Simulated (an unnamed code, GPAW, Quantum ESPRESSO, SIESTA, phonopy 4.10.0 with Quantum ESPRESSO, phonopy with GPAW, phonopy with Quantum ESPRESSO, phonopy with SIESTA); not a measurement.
# CaS (Oldhamite): phonons from several programs

How far do programs and bases agree on the phonons of CaS (Oldhamite)?

Main program and level: Quantum ESPRESSO 7.5; DFT LDA, scalar-relativistic, plane waves, JTH PAW pseudopotentials (first level).

The database entry behind the starting cell differs from later determinations by our own check (0.1 to 0.3 % short, probably kX units), so it need not match the best structure at ambient conditions.

### Step 1. The structure

Symmetry: Fm-3m, No. 225, cubic system. The conventional cell has a = 5.686 Å, b = 5.686 Å, c = 5.686 Å, α = 90.00°, β = 90.00°, γ = 90.00°. Ca has 6 S at 2.84 Å nearest. S has 6 Ca at 2.84 Å nearest. Farther neighbours and most contacts between anions are not listed.

### Step 2. A first look

A cheap run with smearing and empty bands tells whether the crystal has a gap, which sets the smearing width and the k meshes later on.

This step: DFT LDA, scalar-relativistic, plane waves, PAW; PAW set soft_1 (unnamed code).

input.yaml

```yaml
crystal:
  lattice:
    - [-2.843, 0.0, 2.843]
    - [0.0, 2.843, 2.843]
    - [-2.843, 2.843, 0.0]
  atoms:
    - { symbol: Ca, position: [0.0, 0.0, 0.0] }
    - { symbol: S, position: [0.5, 0.5, 0.5] }
kpoints:
  mp_grid: { grid: [6, 6, 6] }
hamiltonian:
  xc: lda
  pseudopotentials: { kind: paw, paw: { folder: soft_1 }, xc_functional: pbe }
scf:
  occupations: { method: gaussian, width: 0.1 }
output:
  forces: true
  stress: true
  eigenvalues: true
```

Command:

```bash
> dft run input.yaml --threads 4 --pin off --max-ram 9216MiB --backend cpu --events-out ev --progress --plain --runs-dir out
```

Numbers of over 12 decimals in the logs are rounded to 6 here.

What it wrote:

```text
Engine: dft, aarch64-unknown-linux-gnu
Pseudopotentials: kind: paw
Pseudopotential: Ca, paw, valence charge 10, recommended cutoff 420 eV (normal), soft_1/Ca.paw
Pseudopotential: S, paw, valence charge 6, recommended cutoff 420 eV (normal), soft_1/S.paw
Functional definition: SPW92
  exchange = slater_x
  correlation = pw_c
Crystal: 2 atoms, lattice volume = 45.958 Å³
Basis set: ecut = 420 eV, 893 PW (Γ)
Bands: 12, of which v1, the nominal top of the filled ones, is band 8 counted from 1 (7 counted from 0)
Symmetry: 48 space group operations
Space group: Fm-3m (ITA 225), of the structure as read, at distance tolerance 3.6e-5 Å
k-points: 16 of 216
Non-local potential: Ca, projectors of the file, l = 0: 3, l = 1: 2, l = 2: 2
Non-local potential: S, projectors of the file, l = 0: 2, l = 1: 2, l = 2: 1
PAW form: soft (Blöchl's): semilocal exchange-correlation on the pseudo side does not see the compensation charge
[...]
E_ewald      = -955.134092
  E_core_change = 0.436364  (= ΣΔE_core)
  E_smearing   = -0.000000  (= −TS)
  E_closure    = 0.000000  (closes the sum)
  Σ components = -2646.665095   (vs F -2646.665095, Δ=0.00e0)
--- Forces (eV/Å), atoms counted from 1 ---
  atom   1  Ca     0.00000000    -0.00000000     0.00000000
  atom   2  S     -0.00000000    -0.00000000     0.00000000
  max |Σ_I F_I| component: 3.73e-30 eV/Å
--- Stress (GPa, compression-positive) ---
       -3.851671      -0.000000       0.000000
        0.000000      -3.851671       0.000000
       -0.000000       0.000000      -3.851671
  P = ⅓ Tr σ = -3.8517 GPa (-38.517 kbar)
--- Band table (eV; the first three rows and the last of 16) ---
  k-point 0: bands = [... 4 lower, -5.5161, 5.8038, 5.8038, 5.8038, 9.7054, 9.7675, 9.7675, 9.7675]
  k-point 1: bands = [... 4 lower, -5.3237, 4.7124, 5.4189, 5.4189, 9.7702, 10.1627, 10.1627, 10.9813]
  k-point 2: bands = [... 4 lower, -4.9054, 3.2294, 4.8397, 4.8397, 10.1384, 11.1034, 11.1034, 12.3026]
  k-point 15: bands = [... 4 lower, -4.7831, 3.6903, 4.3537, 4.3756, 9.2877, 11.5364, 11.5431, 12.1925]
[key lines of the parts left out:]
SCF converged after 7 iterations
Free energy (F): -2646.665095 eV
Fermi energy:    6.872940 eV
```

Elapsed: 0.3 s, on 4 threads of Arm Neoverse V2, shared host; peak memory 0.26 GiB.

Worked out from the results:

```yaml
pressure: -3.852 GPa
gap_on_the_k_mesh: 2.138 eV
volume_per_atom: 22.98 Å³
```

A gap of 2.1 eV opens on this mesh, so the crystal is taken as an insulator; the start stands at -3.9 GPa.

### Step 3. The level's own cell, Quantum ESPRESSO LDA

A level has its own equilibrium cell, which is sought here; levels that aren't relaxed below take the first one's cell. Plane waves with JTH PAW potentials: the basis doesn't move with the atoms and converges with the cutoff.

This step: DFT LDA, scalar-relativistic, plane waves, JTH PAW pseudopotentials (Quantum ESPRESSO 7.5).

relax.py

```python
import os
import numpy as np
from ase.io import read, write
from ase.calculators.espresso import Espresso, EspressoProfile
from ase.constraints import FixSymmetry
from ase.optimize import BFGS
from ase.filters import FrechetCellFilter

def calculator(label):
    return Espresso(profile=EspressoProfile(command='mpirun -n 4 pw.x -nk 4', pseudo_dir=os.path.abspath('pseudo')), directory=label,
                    pseudopotentials={'Ca': 'Ca.upf', 'S': 'S.upf'}, kpts=(8, 8, 8),
                    input_data=dict(ecutwfc=54.0, ecutrho=270.0, occupations='smearing', smearing='gaussian', degauss=0.002, conv_thr=1e-10,
                                    mixing_beta=0.7, electron_maxstep=200, tprnfor=True, tstress=True))

atoms = read('POSCAR')
atoms.set_constraint(FixSymmetry(atoms, symprec=1e-3))
atoms.calc = calculator('relax')
opt = BFGS(FrechetCellFilter(atoms), trajectory='relax.traj')
if not opt.run(fmax=0.002, steps=80):
    raise RuntimeError('relaxation not converged')
print('cell', atoms.cell.cellpar().round(4), 'volume per atom', round(atoms.get_volume() / len(atoms), 4))
```

POSCAR

```
Ca S 
 1.0000000000000000
    -2.8430000000000000    0.0000000000000000    2.8430000000000000
     0.0000000000000000    2.8430000000000000    2.8430000000000000
    -2.8430000000000000    2.8430000000000000    0.0000000000000000
 Ca  S  
   1   1
Direct
 -0.0000000000000000  0.0000000000000000 -0.0000000000000000
  0.5000000000000000  0.5000000000000000  0.5000000000000000
```

Command:

```bash
> python relax.py
```

What it wrote:

```text
[clock times left out]
Step          Energy          fmax
BFGS:    0    -2644.106053        0.556848
BFGS:    1    -2644.118066        0.461639
BFGS:    2    -2644.142535        0.037503
BFGS:    3    -2644.142747        0.002253
BFGS:    4    -2644.142737        0.000040
cell [ 3.9335  3.9335  3.9335 60.     60.     60.    ] volume per atom 21.518
```

Step by step:

| step | energy less that of the first step (eV) | volume (Å³) |
| --- | --- | --- |
| 1 | 0.0000 | 45.96 |
| 2 | -0.0120 | 45.41 |
| 3 | -0.0365 | 42.86 |
| 4 | -0.0367 | 43.05 |
| 5 | -0.0367 | 43.04 |

| conventional cell, symmetrised | before | after | change |
| --- | --- | --- | --- |
| a (Å) | 5.686 | 5.563 | -2.2 % |
| b (Å) | 5.686 | 5.563 | -2.2 % |
| c (Å) | 5.686 | 5.563 | -2.2 % |
| volume (Å³/atom) | 22.98 | 21.52 | -6.4 % |

The relaxed structure:

```
CELL_PARAMETERS angstrom
-2.78143 0.00000 2.78143
0.00000 2.78143 2.78143
-2.78143 2.78143 0.00000
ATOMIC_POSITIONS crystal
Ca 0.00000 0.00000 0.00000
S 0.50000 0.50000 0.50000
```

Numbers from this step:

```
volume per atom : 21.52 Å³
```

The cutoff is raised for this step, since the stress converges more slowly than the forces and a low one would shrink the cell.

### Step 4. Displaced cells, Quantum ESPRESSO LDA (own cell)

Moving one atom of a 2×2×2 supercell by 0.01 Å and reading all forces gives a row of force constants; symmetry keeps the number of cells small.

forces.py

```python
import os
import numpy as np
from ase.io import read, write
from ase.calculators.espresso import Espresso, EspressoProfile
from glob import glob

def calculator(label):
    return Espresso(profile=EspressoProfile(command='mpirun -n 4 pw.x -nk 4', pseudo_dir=os.path.abspath('pseudo')), directory=label,
                    pseudopotentials={'Ca': 'Ca.upf', 'S': 'S.upf'}, kpts=(4, 4, 4),
                    input_data=dict(ecutwfc=40.0, ecutrho=200.0, occupations='smearing', smearing='gaussian', degauss=0.002, conv_thr=1e-10,
                                    mixing_beta=0.7, electron_maxstep=200, tprnfor=True, tstress=False))

forces = []
for name in sorted(glob('POSCAR-*')):
    atoms = read(name, format='vasp')
    atoms.calc = calculator(name.replace('POSCAR', 'disp'))
    forces.append(atoms.get_forces())
    print(name, 'energy', round(atoms.get_potential_energy(), 6), 'eV  largest force', round(float(abs(forces[-1]).max()), 5), 'eV/A', flush=True)
np.save('forces.npy', np.array(forces))
```

POSCAR

```
Ca S 
 1.0000000000000000
    -2.7814259999999997    0.0000000000000000    2.7814259999999997
     0.0000000000000000    2.7814259999999988    2.7814260000000002
    -2.7814259999999997    2.7814259999999984    0.0000000000000000
 Ca  S  
   1   1
Direct
 -0.0000000000000000  0.0000000000000000  0.0000000000000000
  0.4999999999999999  0.5000000000000000  0.5000000000000001
```

displace.py

```python
import phonopy
from phonopy.interface.calculator import read_crystal_structure, write_supercells_with_displacements

cell, info = read_crystal_structure('POSCAR', interface_mode='vasp')
ph = phonopy.Phonopy(cell, supercell_matrix=[2, 2, 2], primitive_matrix='P')
ph.generate_displacements(distance=0.01)
write_supercells_with_displacements('vasp', ph.supercell, ph.supercells_with_displacements)
ph.save('phonopy_disp.yaml')
print(len(ph.supercells_with_displacements), 'displaced supercells of', len(ph.supercell), 'atoms')
```

Command:

```bash
> python displace.py
> python forces.py
```

What it wrote:

```text
POSCAR-001 energy -21153.111423 eV  largest force 0.04281 eV/A
POSCAR-002 energy -21153.111434 eV  largest force 0.04124 eV/A
```

The largest force component is 0.043 eV/Å. The forces are taken at 40 Ry, well under the cutoff of the relaxation, so they carry a larger basis error.

### Step 5. From forces to phonons, Quantum ESPRESSO LDA (own cell)

Forces over shifts give the constants, symmetry fills in the rest, and the drift of the forces is removed so that the acoustic modes vanish at Γ. Only wavevectors that fit the supercell are exact.

phonons.py

```python
import numpy as np
import phonopy

ph = phonopy.load('phonopy_disp.yaml', produce_fc=False, is_nac=False)
f = np.load('forces.npy')
ph.forces = f - f.mean(axis=1, keepdims=True)
ph.produce_force_constants()
ph.symmetrize_force_constants()
ph.run_mesh([2, 2, 2], is_gamma_center=True)
for q, w, x in zip(ph.mesh.qpoints, ph.mesh.weights, ph.mesh.frequencies):
    print('q', np.round(q, 4), 'weight', w, 'THz', np.round(x, 3))
ph.run_mesh([15, 15, 15], is_gamma_center=True)
ph.run_thermal_properties(temperatures=[100, 300], cutoff_frequency=0.05)
for t, F, S, C in zip(*ph.thermal_properties.thermal_properties):
    print(f'T {t:.0f} K  F {F:.3f} kJ/mol  S {S:.3f} J/K/mol  Cv {C:.3f} J/K/mol')
```

Command:

```bash
> python phonons.py
```

What it wrote:

```text
q [0. 0. 0.] weight 1 THz [-0.    -0.     0.     7.283  7.283  7.283]
q [-0.5  0.   0. ] weight 4 THz [5.202 5.202 6.276 6.276 8.159 8.532]
q [-0.5 -0.5  0. ] weight 3 THz [3.66  3.66  5.545 7.516 7.516 8.022]
T 100 K  F 7.017 kJ/mol  S 12.978 J/K/mol  Cv 25.511 J/K/mol
T 300 K  F -0.128 kJ/mol  S 54.548 J/K/mol  Cv 45.808 J/K/mol
```

Numbers from this step:

| Property | Result |
| --- | --- |
| share of modes beyond 3i cm⁻¹ on the dense interpolated mesh | 0 |
| mean frequency | 206.1 cm⁻¹ |
| Debye temperature (second moment) | 395 K |
| logarithmic mean frequency | 198 cm⁻¹ |
| lowest frequency on the path | 0 cm⁻¹ |
| highest optical zone-centre mode (no LO-TO term) | 242.9 cm⁻¹ |
| lowest optical zone-centre mode | 242.9 cm⁻¹ |
| lowest mode on the q mesh (acoustic ones at the zone centre apart) | 122.1 cm⁻¹ |
| zero-point energy per atom | 38.33 meV |
| heat capacity at 300 K | 22.91 J/(mol atoms K) |
| vibrational entropy at 300 K | 27.29 J/(mol atoms K) |

No LO-TO term; unit eigenvectors of the mass-weighted matrix. Modes at Γ, with each element's share of the kinetic energy:

| mode | frequency (cm⁻¹) | symmetry | Ca % | S % |
| --- | --- | --- | --- | --- |
| 1 | 0.0 | T1u | 56 | 44 |
| 2 | 0.0 | T1u | 56 | 44 |
| 3 | 0.0 | T1u | 56 | 44 |
| 4 | 242.9 | T1u | 44 | 56 |
| 5 | 242.9 | T1u | 44 | 56 |
| 6 | 242.9 | T1u | 44 | 56 |

Displacements in mode 5 (242.9 cm⁻¹), the largest set to 1:
```
Ca1  0.00 -0.22 -0.80
S2   0.00  0.28  1.00
```

Frequencies (cm⁻¹) at each irreducible wavevector; negative means imaginary. Frequencies by wavevector:

| q (fractions) | star | mode 1 | mode 2 | mode 3 | mode 4 | mode 5 | mode 6 |
| --- | --- | --- | --- | --- | --- | --- | --- |
| 0 0 0 | 1 | 0 | 0 | 0 | 242.9 | 242.9 | 242.9 |
| -0.5 0 0 | 4 | 173.5 | 173.5 | 209.3 | 209.3 | 272.2 | 284.6 |
| -0.5 -0.5 0 | 3 | 122.1 | 122.1 | 185 | 250.7 | 250.7 | 267.6 |

Phonopy, no LO-TO term. The phonon branches at the labelled points (cm⁻¹):

| point | branch 1 | branch 2 | branch 3 | branch 4 | branch 5 | branch 6 |
| --- | --- | --- | --- | --- | --- | --- |
| Γ | 0 | 0 | 0 | 243 | 243 | 243 |
| halfway | 105 | 105 | 192 | 229 | 254 | 254 |
| X | 122 | 122 | 185 | 251 | 251 | 268 |
| halfway | 128 | 143 | 184 | 246 | 254 | 268 |
| U | 142 | 180 | 186 | 232 | 258 | 269 |
| jump to K | 142 | 180 | 186 | 232 | 258 | 269 |
| halfway | 126 | 131 | 204 | 216 | 260 | 261 |
| Γ | 0 | 0 | 0 | 243 | 243 | 243 |
| halfway | 109 | 109 | 181 | 234 | 234 | 273 |
| L | 174 | 174 | 209 | 209 | 272 | 285 |
| halfway | 164 | 170 | 216 | 217 | 266 | 269 |
| W | 168 | 168 | 196 | 216 | 265 | 265 |
| halfway | 140 | 153 | 182 | 240 | 256 | 268 |
| X | 122 | 122 | 185 | 251 | 251 | 268 |

The phonon branches as a text plot (rows in cm⁻¹):

```
    281 |                                    ********
    269 |           ***********            **    ****************
    257 |     ******  ******* ******     **     *           ****
    245 |*****   *  *****    **    *******     *              ***
    233 |    ****        *        **      ****              **
    221 |                 ***  ***            ***    *******
    209 |       **        *******            *   ****  **
    198 |      *  *                                      ***
    186 |          *******                  *                ****
    174 |     *          ****    *               ************
    162 |               *   ***                 *    ***** * *
    150 |                 **  **  *        *   *            ***
    138 |    *         ***     *              *               *
    126 |         ******        *         *  *                 **
    114 |   *   **               * *        *
    102 |      *                         *
     90 |     *                   *        *
     78 |  * *                      *     *
     66 |   *                      *    *
     54 |                                *
     42 | **                        *** *
     30 |
     18 | *                          **
      6 |*                             *
         Γ           X  U|K            Γ         L        W     X
```

The phonon density of states has structure finer than the step of the table below, so its rows give means over 10 cm⁻¹, whole bins alone (the curve runs from -10 to 306 cm⁻¹). Peaks (cm⁻¹: height): Ca 170.8: 0.0341, 202.6: 0.0174, 266.2: 0.0334; S 158.9: 0.0106, 206.6: 0.0292, 266.2: 0.0535.

Phonopy on the run's constants, 17x17x17 mesh, Gaussian sigma 2.3 cm-1. The phonon density of states by wavenumber; means over each step; values in 1/cm⁻¹/cell:

| wavenumber (cm⁻¹) | Ca | S |
| --- | --- | --- |
| 0 | 3.1e-5 | 2.5e-5 |
| 10 | 4.5e-7 | 4.5e-7 |
| 20 | 4.1e-5 | 3.2e-5 |
| 30 | 2.7e-4 | 2.1e-4 |
| 40 | 2.2e-4 | 1.8e-4 |
| 50 | 8.6e-4 | 6.7e-4 |
| 60 | 4.6e-4 | 3.5e-4 |
| 70 | 0.00154 | 0.00117 |
| 80 | 0.00126 | 9.5e-4 |
| 90 | 0.00309 | 0.00226 |
| 100 | 0.00270 | 0.00193 |
| 110 | 0.00538 | 0.00370 |
| 120 | 0.00912 | 0.00612 |
| 130 | 0.0138 | 0.00865 |
| 140 | 0.0168 | 0.00933 |
| 150 | 0.0200 | 0.00938 |
| 160 | 0.0305 | 0.00966 |
| 170 | 0.0318 | 0.00816 |
| 180 | 0.0106 | 0.00493 |
| 190 | 0.00934 | 0.00677 |
| 200 | 0.0134 | 0.0176 |
| 210 | 0.00965 | 0.0249 |
| 220 | 0.00847 | 0.0227 |
| 230 | 0.0121 | 0.0238 |
| 240 | 0.0158 | 0.0230 |
| 250 | 0.0208 | 0.0319 |
| 260 | 0.0279 | 0.0442 |
| 270 | 0.0235 | 0.0314 |
| 280 | 0.00935 | 0.00529 |
| 290 | 0.00133 | 5.9e-4 |
| 300 | 0 | 0 |

Harmonic thermodynamic functions per atom, summed by phonopy over a mesh off the zone centre; melting is ignored. Thermodynamic functions:

| T (K) | F_vib (meV/atom) | S (J/mol-atom/K) | C_V (J/mol-atom/K) |
| --- | --- | --- | --- |
| 0 | 38.33 | 0 | 0 |
| 50 | 38.2 | 1.101 | 3.496 |
| 100 | 36.35 | 6.5 | 12.76 |
| 200 | 23.21 | 18.4 | 20.68 |
| 300 | -0.7 | 27.29 | 22.91 |
| 400 | -32.61 | 34.01 | 23.77 |
| 500 | -70.73 | 39.37 | 24.18 |
| 600 | -113.9 | 43.8 | 24.41 |
| 700 | -161.3 | 47.57 | 24.55 |
| 800 | -212.3 | 50.86 | 24.64 |
| 900 | -266.6 | 53.76 | 24.7 |
| 1000 | -323.7 | 56.37 | 24.75 |

The lowest mode on the 2×2×2 mesh, acoustic ones at Γ apart, lies at 122 cm⁻¹.

### Step 6. The level's own cell, GPAW LDA

A level has its own equilibrium cell, which is sought here; levels that aren't relaxed below take the first one's cell. Plane waves don't move with the atoms and converge with the cutoff; the PAW setups add fixed atomic parts.

This step: DFT LDA, scalar-relativistic, plane waves, GPAW PAW setups (GPAW 26.7.0).

relax.py

```python
import os
import numpy as np
from ase.io import read, write
from gpaw import GPAW, PW, FermiDirac
from ase.constraints import FixSymmetry
from ase.optimize import BFGS
from ase.filters import FrechetCellFilter

def calculator(label):
    return GPAW(mode=PW(650), xc='LDA', kpts={'size': (8, 8, 8), 'gamma': True}, occupations=FermiDirac(0.01),
                convergence={'forces': 1e-4, 'density': 1e-7}, maxiter=200, txt=label + '.txt')

atoms = read('POSCAR')
atoms.set_constraint(FixSymmetry(atoms, symprec=1e-3))
atoms.calc = calculator('relax')
opt = BFGS(FrechetCellFilter(atoms), trajectory='relax.traj')
if not opt.run(fmax=0.002, steps=80):
    raise RuntimeError('relaxation not converged')
print('cell', atoms.cell.cellpar().round(4), 'volume per atom', round(atoms.get_volume() / len(atoms), 4))
```

POSCAR is that of step 4.

Command:

```bash
> mpirun -n 4 gpaw python relax.py
```

What it wrote:

```text
[clock times left out]
Step          Energy          fmax
BFGS:    0      -11.542347        0.058786
BFGS:    1      -11.542506        0.047120
BFGS:    2      -11.542839        0.000330
cell [ 3.9419  3.9419  3.9419 60.     60.     60.    ] volume per atom 21.6551
cell [ 3.9419  3.9419  3.9419 60.     60.     60.    ] volume per atom 21.6551
cell [ 3.9419  3.9419  3.9419 60.     60.     60.    ] volume per atom 21.6551
cell [ 3.9419  3.9419  3.9419 60.     60.     60.    ] volume per atom 21.6551
```

Relaxation path:

| step | energy less that of the first step (eV) | volume (Å³) |
| --- | --- | --- |
| 1 | 0.0000 | 43.04 |
| 2 | -0.0002 | 43.09 |
| 3 | -0.0005 | 43.31 |

| conventional cell, symmetrised | before | after | change |
| --- | --- | --- | --- |
| a (Å) | 5.563 | 5.575 | +0.2 % |
| b (Å) | 5.563 | 5.575 | +0.2 % |
| c (Å) | 5.563 | 5.575 | +0.2 % |
| volume (Å³/atom) | 21.52 | 21.66 | +0.6 % |

Final coordinates:

```
CELL_PARAMETERS angstrom
-2.78732 0.00000 2.78732
0.00000 2.78732 2.78732
-2.78732 2.78732 0.00000
ATOMIC_POSITIONS crystal
Ca 0.00000 0.00000 0.00000
S 0.50000 0.50000 0.50000
```

Numbers from this step:

```
volume per atom : 21.66 Å³
```

Its volume is 0.6 % above that of the first level. The cutoff is raised for this step, since the stress converges more slowly than the forces and a low one would shrink the cell.

### Step 7. Forces on displaced supercells, GPAW LDA (own cell)

forces.py

```python
import os
import numpy as np
from ase.io import read, write
from gpaw import GPAW, PW, FermiDirac
from glob import glob
from ase.parallel import parprint, world

def calculator(label):
    return GPAW(mode=PW(500), xc='LDA', kpts={'size': (4, 4, 4), 'gamma': True}, occupations=FermiDirac(0.01),
                convergence={'forces': 1e-4, 'density': 1e-7}, maxiter=200, txt=label + '.txt')

forces = []
for name in sorted(glob('POSCAR-*')):
    atoms = read(name, format='vasp')
    atoms.calc = calculator(name.replace('POSCAR', 'disp'))
    forces.append(atoms.get_forces())
    parprint(name, 'energy', round(atoms.get_potential_energy(), 6), 'eV  largest force', round(float(abs(forces[-1]).max()), 5), 'eV/A', flush=True)
if world.rank == 0:
    np.save('forces.npy', np.array(forces))
```

POSCAR

```
Ca S 
 1.0000000000000000
    -2.7873174000000014    0.0000000000000000    2.7873173999999992
     0.0000000000000000    2.7873174000000005    2.7873174000000005
    -2.7873174000000014    2.7873173999999992    0.0000000000000000
 Ca  S  
   1   1
Direct
 -0.0000000000000000  0.0000000000000000 -0.0000000000000000
  0.5000000000000000  0.5000000000000001  0.5000000000000000
```

displace.py is that of step 4.

Command:

```bash
> python displace.py
> mpirun -n 4 gpaw python forces.py
```

What it wrote:

```text
POSCAR-001 energy -92.264678 eV  largest force 0.04271 eV/A
POSCAR-002 energy -92.264689 eV  largest force 0.04114 eV/A
```

Worked out from the results:

| Property | Result |
| --- | --- |
| net force left over, by displaced cell | 0, 0 eV/Å |

The largest force component is 0.043 eV/Å.

[end of part 1 of 2]

[Host names and launcher messages were left out of these logs when they were recorded.]

[Logs are printed without paths, hosts, clocks, repeated set-up lines and the standing remarks that a program may print on its own settings, such as how far it seeks lower states.]

[Hosts, paths, dates, database ids (printed as entryN), source tags and the programs' standing remarks are cut or masked in the printed files.]
